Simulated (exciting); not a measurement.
Consider CsI, space group Fm-3m.

```xyz
2
Lattice="0.0000 3.9051 3.9051 3.9051 0.0000 3.9051 3.9051 3.9051 0.0000" Properties=species:S:1:pos:R:3 pbc="T T T"
Cs    0.0000    0.0000    0.0000
I     3.9051    3.9051    3.9051
```

Absorber: atom 2, with 6 Cs at 3.91 Å (octahedral, site symmetry m-3m). Method: exciting, all-electron LAPW+lo, LDA, exchange and screened direct term (singlet BSE), 3×3×3 shifted k points, 52 conduction bands, |G+q| up to 3 bohr⁻¹ (2 in the exchange term), full RPA screening with nempty = 85, Lorentzian half width 1.54 eV.

**Question.** What does the I L₃ spectrum look like, and is there a bound core exciton?

Bound core exciton? Yes on this mesh: the first bright state (over 5 % of the brightest) lies at -0.97 eV from the Kohn–Sham onset and at -1.37 eV from the lowest bare transition of its own mesh. Maxima (height): 5.3 eV (1.00), 10.6 eV (0.99) and 14.9 eV (0.83).

Energy from the Kohn–Sham onset, core level to the lowest empty state found on the meshes used; Im ε in relative units:

| E (eV) | Im ε |
| --- | --- |
| -12.0 | 0.03 |
| -11.5 | 0.03 |
| -11.0 | 0.03 |
| -10.5 | 0.04 |
| -10.0 | 0.04 |
| -9.5 | 0.04 |
| -9.0 | 0.04 |
| -8.5 | 0.05 |
| -8.0 | 0.05 |
| -7.5 | 0.06 |
| -7.0 | 0.06 |
| -6.5 | 0.07 |
| -6.0 | 0.08 |
| -5.5 | 0.08 |
| -5.0 | 0.10 |
| -4.5 | 0.11 |
| -4.0 | 0.13 |
| -3.5 | 0.15 |
| -3.0 | 0.18 |
| -2.5 | 0.22 |
| -2.0 | 0.28 |
| -1.5 | 0.36 |
| -1.0 | 0.46 |
| -0.5 | 0.56 |
| 0.0 | 0.65 |
| 0.5 | 0.72 |
| 1.0 | 0.75 |
| 1.5 | 0.75 |
| 2.0 | 0.74 |
| 2.5 | 0.75 |
| 3.0 | 0.79 |
| 3.5 | 0.85 |
| 4.0 | 0.91 |
| 4.5 | 0.97 |
| 5.0 | 0.99 |
| 5.5 | 1.00 |
| 6.0 | 0.97 |
| 6.5 | 0.93 |
| 7.0 | 0.89 |
| 7.5 | 0.88 |
| 8.0 | 0.88 |
| 8.5 | 0.89 |
| 9.0 | 0.90 |
| 9.5 | 0.93 |
| 10.0 | 0.96 |
| 10.5 | 0.98 |
| 11.0 | 0.97 |
| 11.5 | 0.92 |
| 12.0 | 0.86 |
| 12.5 | 0.82 |
| 13.0 | 0.80 |
| 13.5 | 0.80 |
| 14.0 | 0.81 |
| 14.5 | 0.82 |
| 15.0 | 0.83 |
| 15.5 | 0.81 |
| 16.0 | 0.77 |
| 16.5 | 0.72 |
| 17.0 | 0.67 |
| 17.5 | 0.63 |
| 18.0 | 0.59 |
| 18.5 | 0.57 |
| 19.0 | 0.57 |
| 19.5 | 0.56 |
| 20.0 | 0.56 |
| 20.5 | 0.56 |
| 21.0 | 0.55 |

With 27 k points the binding energies are rough, and fine structure above the first lines is partly noise of the mesh. The kernel cutoff is low for a compact core orbital, so the effect of exchange is a lower bound. The zero comes from the unshifted 3×3×3 ground-state mesh; it is exact only where the band minimum lies on that mesh. The conduction states carry no spin here, so the exchange coupling to the spinor core hole is only partly held. This core level is treated alone, with no coupling to its spin–orbit partner. The Kohn–Sham onset, 4472 eV, is no photon energy (tabulated edge of the element: 4557 eV): the scale needs a rigid shift. Bands and screening come from semilocal DFT, whose small gap overscreens. Vibrations and energy-dependent lifetimes are left out. The structure is a Materials Project entry, computed there, and may be a hypothetical form.

Wall times in the study that this comes from, which may hold more runs than are used here (exciting, LDA, LAPW, CsI, 2 atoms, k-mesh 3×3×3), all on 4 MPI ranks of Intel Xeon at 2.50GHz (Skylake/Cascade Lake), shared host:

| run | empty bands | runs | wall time |
| --- | --- | --- | --- |
| SCF | – | 2 | 81 s to 1.9 min each |
| core-level BSE | 52 | 1 | 51 min |

Each time is that of one step. Some steps read the files of earlier runs, which need not all be listed here.

[Banner, clock and machine lines of the logs are left out without a mark of their own.]

[Logs are printed without paths, hosts, clocks, repeated set-up lines and the standing remarks that a program may print on its own settings, such as how far it seeks lower states.]

[Hosts, paths, dates, database ids (printed as entryN), source tags and the programs' standing remarks are cut or masked in the printed files.]
